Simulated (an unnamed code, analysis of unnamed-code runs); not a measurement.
# Charge state −1 of V_La in La2O3 (P-3m1), part 2 of 2

Wanted: the geometry of V_La at charge −1 in La2O3 (P-3m1), and the states that it brings. We take a cell of 90 host atoms with 1 La taken out.

unnamed code; plane-wave PAW DFT, PBE; relaxation and single points of a defect supercell at fixed charge in a uniform background.

So far: The starting structure; Relaxation, PBE.

### 3. Levels and charges at this geometry

Level of this step: plane-wave PAW DFT, PBE; single point of a charged defect supercell on the structure relaxed with PBE; PAW set soft_1 (unnamed code).

This run also reports how far each state near the gap is spread, and the spin density at the nuclei.

Contents of qm1_M2.point/input.yaml:

```yaml
crystal:
  checkpoint: "../qm1_M2.relax_smeared.run"
  host: checkpoint
total_charge: -1
basis:
  ecutwfc: 420
  xc_grid: 2
hamiltonian:
  xc: pbe
  pseudopotentials: { kind: paw, paw: { folder: soft_1 } }
kpoints:
  mp_grid: { grid: [1, 1, 1] }
magnetization:
  spin_polarized: true
  initial_magnetization: 2
  spin_locking: { lock_magnetization: hard }
scf:
  occupations: { method: fermi_dirac, width: 0.01 }
  max_iter: 80
output:
  forces: true
  eigenvalues: true
  charged_corrections:
    epsilon: [4.91, 4.91, 4.84]
    static_epsilon: [26.3, 26.3, 27.07]
    defect_position: [0.555556, 0.444444, 0.376315]
  eigenstates: { localisation: true }
  populations: true
  efg: {}
  band_densities: [{ bands: [v1, v1] }, { bands: [c1, c1] }]
  write_density: true
  write_potential: true
  volumetric_format: npy
checkpoint:
  read: "../qm1_M2.relax_smeared.run"
  write: "../qm1_M2.point.run"
  compress: false
  write_wavefunctions: false
  write_every: 100000
```

Started as:

```
> dft run input.yaml --threads 4 --pin off --max-ram 11304MiB --backend cpu --events-out ev --progress --plain --runs-dir out
```

Numbers of over 12 decimals in the logs are rounded to 6 here.

Log:

```text
[...]
crystal.checkpoint: the structure is that of <dir>, a `relax` run, at its step 10: its result, under pbe at a charge of -1 e; 89 atoms read, 0 with a starting moment; crystal.structure_sha256 for this input is
La: projections on atomic orbitals take those of the free atom [Kr 4d10] 4f0 5s2 5p6 5d1 6s2, of charge +0.00 (hamiltonian.pseudopotentials.projection_atoms); the dataset's partial waves leave at most 1.9e-5 of an orbital's norm unspanned inside its sphere
La: output.efg is read without spin–orbit coupling, which moves field gradients at and beside such atoms by some per cent and up to a factor of two; PAW files take it under magnetization.noncollinear and magnetization.spin_orbit
[...]
Crystal: 89 atoms, lattice volume = 1497.829 Å³
Basis set: ecut = 420 eV, 29333 PW (Γ), exchange–correlation on 160×160×180 points (8 copies of the dense FFT grid, shifted against one another)
Bands: 445, of which v1, the nominal top of the filled ones, is band 355 counted from 1 (354 counted from 0)
Symmetry: 1 space group operations
[...]
k-points: 1
[...]
Stability of the state it starts from, as read at its close in the collinear treatment: not read negative (Ritz values of 1 − χ₀K, real part plus size of imaginary part, from 1.0 to 1.0, by its mixing steps under no symmetry); [...]
Starting moments: Σ|m| = 2 μB on 89 of 89 sites; this step starts from the density that it was given
[...]
SCF iter   1: F=—  HF=-249553.557347 eV  |F-HF|=—  |Δ(HF+E_count)|=         —  Δρ=2.86e-7 (↑1.33e-7 ↓2.86e-7)  dr2=3.43e-9  dr2_m=2.54e-10  M=2.000 μB ∫|m|=2.291 μB  β_m=0.30  ethr=1.52e-12  ⟨swp⟩=5.0  Hψ=2254  notcnv=0
[...]
spin=Collinear: Resta preconditioning applied to the charge; magnetization (m = ρ↑ − ρ↓) channel mixes plain (no charge-response kernel on spin).
SCF iter   2: F=—  HF=-249553.557347 eV  |F-HF|=—  |Δ(HF+E_count)|=  6.40e-10  Δρ=5.82e-7 (↑1.22e-7 ↓5.82e-7)  dr2=1.00e-8  dr2_m=9.45e-10  M=2.000 μB ∫|m|=2.291 μB  β_m=0.23  ethr=1.00e-12  ⟨swp⟩=6.5  Hψ=4028  notcnv=0  recentre
SCF iter   3: F=-249553.557347 eV  HF=-249553.557347 eV  |F-HF|=2.04e-10  |Δ(HF+E_count)|=  2.04e-10  Δρ=2.18e-7 (↑9.87e-8 ↓2.18e-7)  dr2=1.95e-9  dr2_m=1.30e-10  M=2.000 μB ∫|m|=2.291 μB  ethr=1.00e-12  ⟨swp⟩=6.5  Hψ=3895  notcnv=0
SCF 1 converged in 3 iterations: F = -249553.557347 eV  dr2 = 1.95e-9
[...]
SCF converged after 3 iterations
[...]
Magnetization: 2.0000 μB (356.0000 up, 354.0000 down)
Absolute magnetization: 2.2966 μB (∫|ρ↑−ρ↓|, with the PAW one-centre terms)
[...]
Per-site moments (μB) at R_I (Å): [(-0.000182061, 0.947758), (0.00214351, 0.972726), (0.020941, 0.969589), [... 86 left out ...]
Free energy (F): -249553.557347 eV
[...]
Internal energy: -249553.546451 eV  (E = F + TS)
E sigma→0 (E₀):  -249553.551899 eV
Entropy (-TS):   -0.010896 eV (-0.122 meV/atom)
Fermi energy:    9.081995 (↑ 10.967791, ↓ 9.081994) eV
[...]
--- Forces (eV/Å), atoms counted from 1 ---
  atom   1  La    -0.00190817    -0.00231134     0.00095741
  atom   2  La     0.00003560    -0.00083534    -0.00206128
  [... 31 atoms left out ...]
  atom  34  O     -0.00040698     0.00247337     0.00279680
  [... 2 atoms left out ...]
  atom  37  La     0.00031753     0.00165587     0.00514621
  [... 4 atoms left out ...]
  atom  42  O     -0.00082925     0.00088191    -0.00006873
  atom  43  O      0.00255192    -0.00143490     0.00201673
  [... 2 atoms left out ...]
  atom  46  La     0.00149257    -0.00101442     0.00554843
  atom  47  O     -0.00011417    -0.00037218    -0.00205274
  [... 1 atom left out ...]
  atom  49  O     -0.00365316    -0.00136645     0.00078695
  [... 23 atoms left out ...]
  atom  73  O     -0.00238784    -0.00106843     0.00233106
  [... 5 atoms left out ...]
  atom  79  O      0.00220409    -0.00080487    -0.00058511
  [... 9 atoms left out ...]
  atom  89  O     -0.00009441     0.00356582     0.00124426
  max |Σ_I F_I| component: 2.43e-5 eV/Å
--- PAW observables at the nuclei: V_zz in 10²¹ V/m², potentials from the cell's mean, atoms counted from 1 ---
  [... 66 lines on atoms farther from the defect left out ...]
  atom  34  O  V_zz =    +1.409353   η = 0.6259   by run symmetry: allowed
            electrostatic potential = -628.373622 V   contact ρ = 2162.404463 e/Å³   contact ρ_s (e/Å³): all electrons +0.015246, valence +0.061939
  [... 4 lines on atoms farther from the defect left out ...]
  atom  37  La V_zz =   +14.980715   η = 0.3151   by run symmetry: allowed
[...]
atom  42  O  V_zz =    +0.521700   η = 0.0228   by run symmetry: allowed
[...]
atom  43  O  V_zz =    +1.408313   η = 0.6296   by run symmetry: allowed
[...]
atom  46  La V_zz =   +14.977103   η = 0.3175   by run symmetry: allowed
[...]
atom  47  O  V_zz =    +0.824337   η = 0.0013   by run symmetry: allowed
[...]
atom  49  O  V_zz =    +3.362496   η = 0.4212   by run symmetry: allowed
[...]
atom  73  O  V_zz =    +1.408594   η = 0.6273   by run symmetry: allowed
[...]
atom  79  O  V_zz =    +3.374497   η = 0.4197   by run symmetry: allowed
[...]
atom  89  O  V_zz =    +3.360065   η = 0.4219   by run symmetry: allowed
[...]
F Makov-Payne    = n/a  (the rows are of the electrons' constant alone; dft place-levels tells what screens the charge)
[...]
--- Band table (eV) ---
[...]
--- Löwdin populations: 89 sites ---
  site symbol       q [e]    m [muB]
     0     La     10.1483    -0.0057
     1     La     10.1839    -0.0041
  [... 31 atoms left out ...]
    33      O      6.4735     0.0389
  [... 2 atoms left out ...]
    36     La     10.1047    -0.0070
  [... 4 atoms left out ...]
    41      O      6.5050     0.0697
    42      O      6.4735     0.0387
  [... 2 atoms left out ...]
    45     La     10.1048    -0.0070
    46      O      6.4941     0.0033
  [... 1 atom left out ...]
    48      O      6.5938     0.2032
  [... 23 atoms left out ...]
    72      O      6.4736     0.0388
  [... 5 atoms left out ...]
    78      O      6.5936     0.2037
  [... 9 atoms left out ...]
    88      O      6.5939     0.2031
  spilling = 0.002055 (of n_electrons = 710.000000)
--- Band densities, each state counted as filled ---
  window                                       electrons  max residual (eV)  cut levels
  bands: [v1, v1]                    1.000000 + 1.000000             3.5e-8           2
  bands: [c1, c1]                    1.000000 + 1.000000             3.5e-8           2
```

Run time: 62 s. Hardware: 4 threads of Arm Neoverse V1, shared host; peak memory 3.5 GiB.

Reading the cycles: dr2 is the Hartree energy of the density residual (eV), the measure of convergence; HF is the Harris–Foulkes estimate of the energy, which meets the free energy F at convergence.

States next to the filling edge at the first k-point, on the run's own zero (eigenstates.tsv). The participation number counts the atoms that a state is spread over, of 89; bands count from 0.

| spin | band | energy (eV) | occupation | participation | largest share on | share |
| --- | --- | --- | --- | --- | --- | --- |
| down | 348 | 8.967 | 1.00 | 39.7 | O84 | 0.06 |
| down | 349 | 8.967 | 1.00 | 39.7 | O44 | 0.06 |
| down | 350 | 8.975 | 1.00 | 36.7 | O28 | 0.05 |
| down | 351 | 8.986 | 1.00 | 21.7 | O49 | 0.11 |
| down | 352 | 8.986 | 1.00 | 21.7 | O79 | 0.14 |
| down | 353 | 9.067 | 0.82 | 27.0 | O67 | 0.08 |
| down | 354 | 9.105 | 0.09 | 18.6 | O89 | 0.14 |
| down | 355 | 9.105 | 0.09 | 18.5 | O79 | 0.18 |
| down | 356 | 12.963 | 0.00 | 71.8 | La65 | 0.02 |
| down | 357 | 12.963 | 0.00 | 71.7 | La65 | 0.02 |
| down | 358 | 13.034 | 0.00 | 61.7 | La60 | 0.04 |
| up | 350 | 8.902 | 1.00 | 48.6 | O30 | 0.04 |
| up | 351 | 8.925 | 1.00 | 36.6 | O74 | 0.07 |
| up | 352 | 8.925 | 1.00 | 36.6 | O44 | 0.07 |
| up | 353 | 8.971 | 1.00 | 32.6 | O67 | 0.06 |
| up | 354 | 8.972 | 1.00 | 43.5 | O74 | 0.05 |
| up | 355 | 8.972 | 1.00 | 42.8 | O84 | 0.05 |
| up | 356 | 12.960 | 0.00 | 71.6 | La65 | 0.02 |
| up | 357 | 12.960 | 0.00 | 71.5 | La65 | 0.02 |
| up | 358 | 13.033 | 0.00 | 61.8 | La60 | 0.04 |
| up | 359 | 13.049 | 0.00 | 52.9 | La26 | 0.04 |
| up | 360 | 13.049 | 0.00 | 52.9 | La26 | 0.04 |

Löwdin populations of the atoms near the centre, and their excess over far atoms of the same element, which can also hold differences between inequivalent host sites (the log counts sites from 0):

| atom | distance from the centre (Å) | electrons | excess |
| --- | --- | --- | --- |
| O34 | 2.52 | 6.474 | -0.077 |
| O43 | 2.53 | 6.474 | -0.077 |
| O73 | 2.53 | 6.474 | -0.077 |
| O49 | 3.05 | 6.594 | 0.043 |
| O79 | 3.05 | 6.594 | 0.043 |
| O89 | 3.06 | 6.594 | 0.043 |
| O42 | 3.41 | 6.505 | -0.046 |
| O47 | 3.68 | 6.494 | -0.057 |

The largest moments in the atoms' spheres: O79 0.19, O49 0.19, O89 0.19, O67 0.09, O74 0.08, O44 0.08 μB.

Contact couplings A = (2/3) μ0 ge μB gN μN ρs / (2S h), for each element's most abundant magnetic isotope:

| atom | isotope | distance from the centre (Å) | contact spin density (e/Å³) | A (MHz) |
| --- | --- | --- | --- | --- |
| La66 | 139La | 5.47 | -0.113 | -5.3 |
| La7 | 139La | 5.47 | -0.113 | -5.3 |
| La86 | 139La | 5.47 | -0.112 | -5.3 |
| La65 | 139La | 9.20 | -0.0998 | -4.7 |
| La45 | 139La | 6.07 | -0.0887 | -4.2 |
| La32 | 139La | 3.86 | -0.0848 | -4.0 |
| La71 | 139La | 3.86 | -0.0847 | -4.0 |
| La41 | 139La | 3.86 | -0.0844 | -4.0 |
| O79 | 17O | 3.05 | 0.0865 | -3.9 |
| O49 | 17O | 3.05 | 0.0862 | -3.9 |

Spin density in the ac plane at fractional y = 0.444, through the centre, with atoms of La and O within 0.45 Å of it.

Values in units of 1e-2 e/Å³, 13 rows by 16 columns, each cell a mean:
```
 0.0  0.0  0.0  0.0  0.1  0.0  0.0  0.0  0.0  0.0  0.0  0.0  0.0  0.1  0.0  0.0
 0.0  0.0  0.0  0.0  0.0  0.0  0.0  0.0  0.0  0.0  0.0  0.0  0.0  0.0  0.0  0.0
 0.0  0.0  0.0  0.0  0.0  0.0  0.0  0.0  0.0  0.0  0.0  0.0  0.0  0.0  0.0  0.0
 0.0  0.0  0.1  1.6  0.3  0.0  0.0  0.0  0.1  0.1  0.0  0.0  0.0  0.3  1.6  0.1
 0.0  0.0  0.0  1.6  0.5  0.0  0.0  0.0  0.2  0.2  0.0  0.0  0.0  0.4  1.6  0.0
 0.0  0.0  0.0  0.0  0.0 -0.1  0.0  0.0  0.0  0.0  0.0  0.0 -0.1  0.0  0.0  0.0
 0.1  0.1  0.0  0.0  0.0  0.0  0.2  0.1  0.0  0.0  0.1  0.2  0.0  0.0  0.0  0.0
 0.0  0.0  0.0  0.0  0.1  0.0  0.0  0.0  0.0  0.0  0.0  0.0  0.0  0.1  0.0  0.0
 0.0  0.0  0.0  0.0  0.0  0.0  0.0  0.0  0.0  0.0  0.0  0.0  0.0  0.0  0.0  0.0
 0.0  0.0  0.0  0.1  0.0  0.0  0.0  0.0  0.0  0.0  0.0  0.0  0.0  0.0  0.1  0.0
 0.0  0.0  0.1  1.8  0.4  0.0  0.0  0.0  0.1  0.1  0.0  0.0  0.0  0.4  1.8  0.2
 0.0  0.0  0.1  0.4  0.0  0.0  0.0  0.2  4.1  4.3  0.3  0.0  0.0  0.0  0.4  0.1
 0.0  0.0  0.0  0.0  0.0  0.0  0.1  0.0  0.3  0.3  0.0  0.1  0.0  0.0  0.0  0.0
```
Columns run along a (11.8 Å), rows up along c (12.4 Å). Atoms in or near the plane, at fractional coordinates: La at (0.23, 0.38), O at (0.22, 0.18), La at (0.22, 0.88), O at (0.23, 0.68), O at (0.56, 0.10), La at (0.56, 0.89), O at (0.56, 0.67), La at (0.89, 0.38), O at (0.89, 0.18), La at (0.89, 0.88), O at (0.89, 0.68).

Valence density in the ac plane at fractional y = 0.444, through the centre, with atoms of La and O within 0.45 Å of it. It is the smooth field of the valence electrons, not physical close to the nuclei.

Values in e/Å³, 13 rows by 16 columns, each cell a mean:
```
0.1 0.1 0.3 0.9 0.6 0.1 0.1 0.2 0.9 1.0 0.3 0.1 0.1 0.6 0.9 0.4
0.2 0.2 1.0 1.8 1.5 0.3 0.1 0.5 1.7 1.7 0.6 0.1 0.3 1.4 1.8 1.0
0.1 0.1 0.3 0.9 0.6 0.2 0.2 0.2 0.6 0.6 0.2 0.2 0.2 0.6 0.9 0.4
0.1 0.1 0.4 2.7 1.1 0.1 0.1 0.2 1.6 1.7 0.2 0.1 0.1 1.1 2.7 0.5
0.3 0.3 0.5 3.3 1.4 0.3 0.3 0.3 2.7 2.9 0.4 0.3 0.3 1.3 3.4 0.6
0.2 0.2 0.1 0.1 0.1 0.2 0.3 0.1 0.1 0.1 0.1 0.3 0.2 0.1 0.1 0.1
0.2 0.2 0.1 0.2 0.2 0.1 0.1 0.0 0.0 0.0 0.0 0.1 0.1 0.2 0.2 0.1
0.1 0.1 0.7 1.5 1.2 0.2 0.0 0.0 0.0 0.0 0.0 0.0 0.2 1.2 1.5 0.7
0.2 0.2 0.7 1.6 1.2 0.3 0.1 0.0 0.0 0.0 0.0 0.1 0.3 1.2 1.6 0.8
0.1 0.1 0.2 0.6 0.3 0.1 0.1 0.0 0.0 0.0 0.0 0.1 0.1 0.3 0.6 0.2
0.2 0.2 0.8 5.0 1.7 0.2 0.2 0.1 0.3 0.4 0.1 0.2 0.2 1.6 5.0 0.9
0.3 0.3 0.3 1.0 0.4 0.2 0.3 0.3 3.4 3.6 0.4 0.3 0.2 0.4 1.0 0.3
0.1 0.1 0.1 0.1 0.1 0.1 0.1 0.1 0.7 0.7 0.1 0.1 0.1 0.1 0.1 0.1
```
Columns run along a (11.8 Å), rows up along c (12.4 Å). Atoms in or near the plane, at fractional coordinates: La at (0.23, 0.38), O at (0.22, 0.18), La at (0.22, 0.88), O at (0.23, 0.68), O at (0.56, 0.10), La at (0.56, 0.89), O at (0.56, 0.67), La at (0.89, 0.38), O at (0.89, 0.18), La at (0.89, 0.88), O at (0.89, 0.68).

Electrostatic potential energy in the ac plane at fractional y = 0.444, through the centre, with atoms of La and O within 0.45 Å of it. With pseudopotentials it is smooth inside the atoms' cores, unlike the true potential.

Ten even steps from '0' (-29 eV) to '9' (16 eV), each cell a mean:
```
999987666789999875456899998766678
899874101368998730102689987410137
899861152048998611530489986115205
899862021158998730102689986202115
999986423579999875456899998632357
999998888899999998889999999888889
988999534899889996458998899853489
877887100598778871005887788710068
766788534887667884237876678853488
777789999987767899999876678999998
888889999998888899999988888999999
999999888999999999999999999988899
999988666789999999999999998766678
899974101368999999999999987410147
899861153048999999999999985025205
899872021158999999999999986112116
999986423579999999999999998632368
999998888899999999999999999888889
988998535899889999999998899963589
877886001688778899999987788710058
766788424887667884247877678852378
777789999987777871005887778999998
888889999998888996458988888999999
999999888999999998889999999988889
```
Columns run along a (11.8 Å; values clipped at the 3rd and 97th percentile), rows up along c (12.4 Å). Atoms in or near the plane, at fractional coordinates: La at (0.23, 0.38), O at (0.22, 0.18), La at (0.22, 0.88), O at (0.23, 0.68), O at (0.56, 0.10), La at (0.56, 0.89), O at (0.56, 0.67), La at (0.89, 0.38), O at (0.89, 0.18), La at (0.89, 0.88), O at (0.89, 0.68).

From the caveats of place-levels on the PBE run of this state at the zone centre alone, each cut to its opening words:

- charge −1 (2 μB): it parts from the run at its places by a charge that spreads by about 5.3 Å along one vector (2.1 Å or more is wide), by its potential at epsilon [4.91, 4.91, [...]
- charge −1 (2 μB): its only k-point is the zone centre, where a defect's energies can be off by tenths of an eV or more
- charge −1 (2 μB): its displacements don't fall off away from the defect: farther atoms stand 0.046 Å off the host's places
- charge −1 (2 μB): flagged: stability check not made

### 4. What came out

```json
{"charge": "−1", "total moment": "2.00 μB, locked in the input", "energy gained in the first finished relaxation of this state as set up": "2.92 eV, from the randomly displaced start", "largest displacement from the ideal sites": "0.95 Å", "atoms nearest to the centre": "O 2.52, O 2.53, O 2.53, O 3.05, O 3.05, O 3.06 Å", "correction by place-levels, image charge and alignment (PBE)": "0.45 eV", "states at the filling edge": "filled in part", "largest moment in an atom's sphere": "0.19 μB on O79; 2 others come within a tenth of that"}
```

In words: At charge −1 the cell relaxes by 2.92 eV from its start (a figure that depends in part on that start) in its first finished relaxation; after the last one (PBE) atoms stand up to 0.95 Å from the ideal sites. place-levels (PBE) holds charge −1 at 2 μB (lowest) and 0 μB (0.08 eV over the lowest), and puts (0/−1) at 0.11 eV above the valence top, with a gap of 3.84 eV. The energy fell by 2.917 eV from the randomly displaced start; against the sites as typed, O42 ends farthest off, by 0.95 Å, once the mean shift is taken out. Against a neutral run at the same places, place-levels reads the difference in charge as wide (5.29 Å where it is widest against the cell, wide from 2.14 Å); the carrier so read can be that of either run. Under PBE at the zone centre alone, some levels at the filling edge are filled in part, under a smearing of 0.01 eV. What this leaves open: sampling at the zone centre alone can move energies of charged and open-shell states by tenths of an eV or more in cells of this size; PBE makes the gap too small and tends to spread out bound carriers; spin–orbit coupling, which can matter with heavy atoms, is left out.

[Logs are printed without paths, hosts, clocks, repeated set-up lines and the standing remarks that a program may print on its own settings, such as how far it seeks lower states.]

[Hosts, paths, dates, database ids (printed as entryN), source tags and the programs' standing remarks are cut or masked in the printed files.]

[A defect's name tells the site on which it was built; relaxed atoms can leave that site.]

[For some hosts the program warned that the k-mesh of the response run may be too coarse for force constants and the static dielectric constant; such warnings are not shown here.]
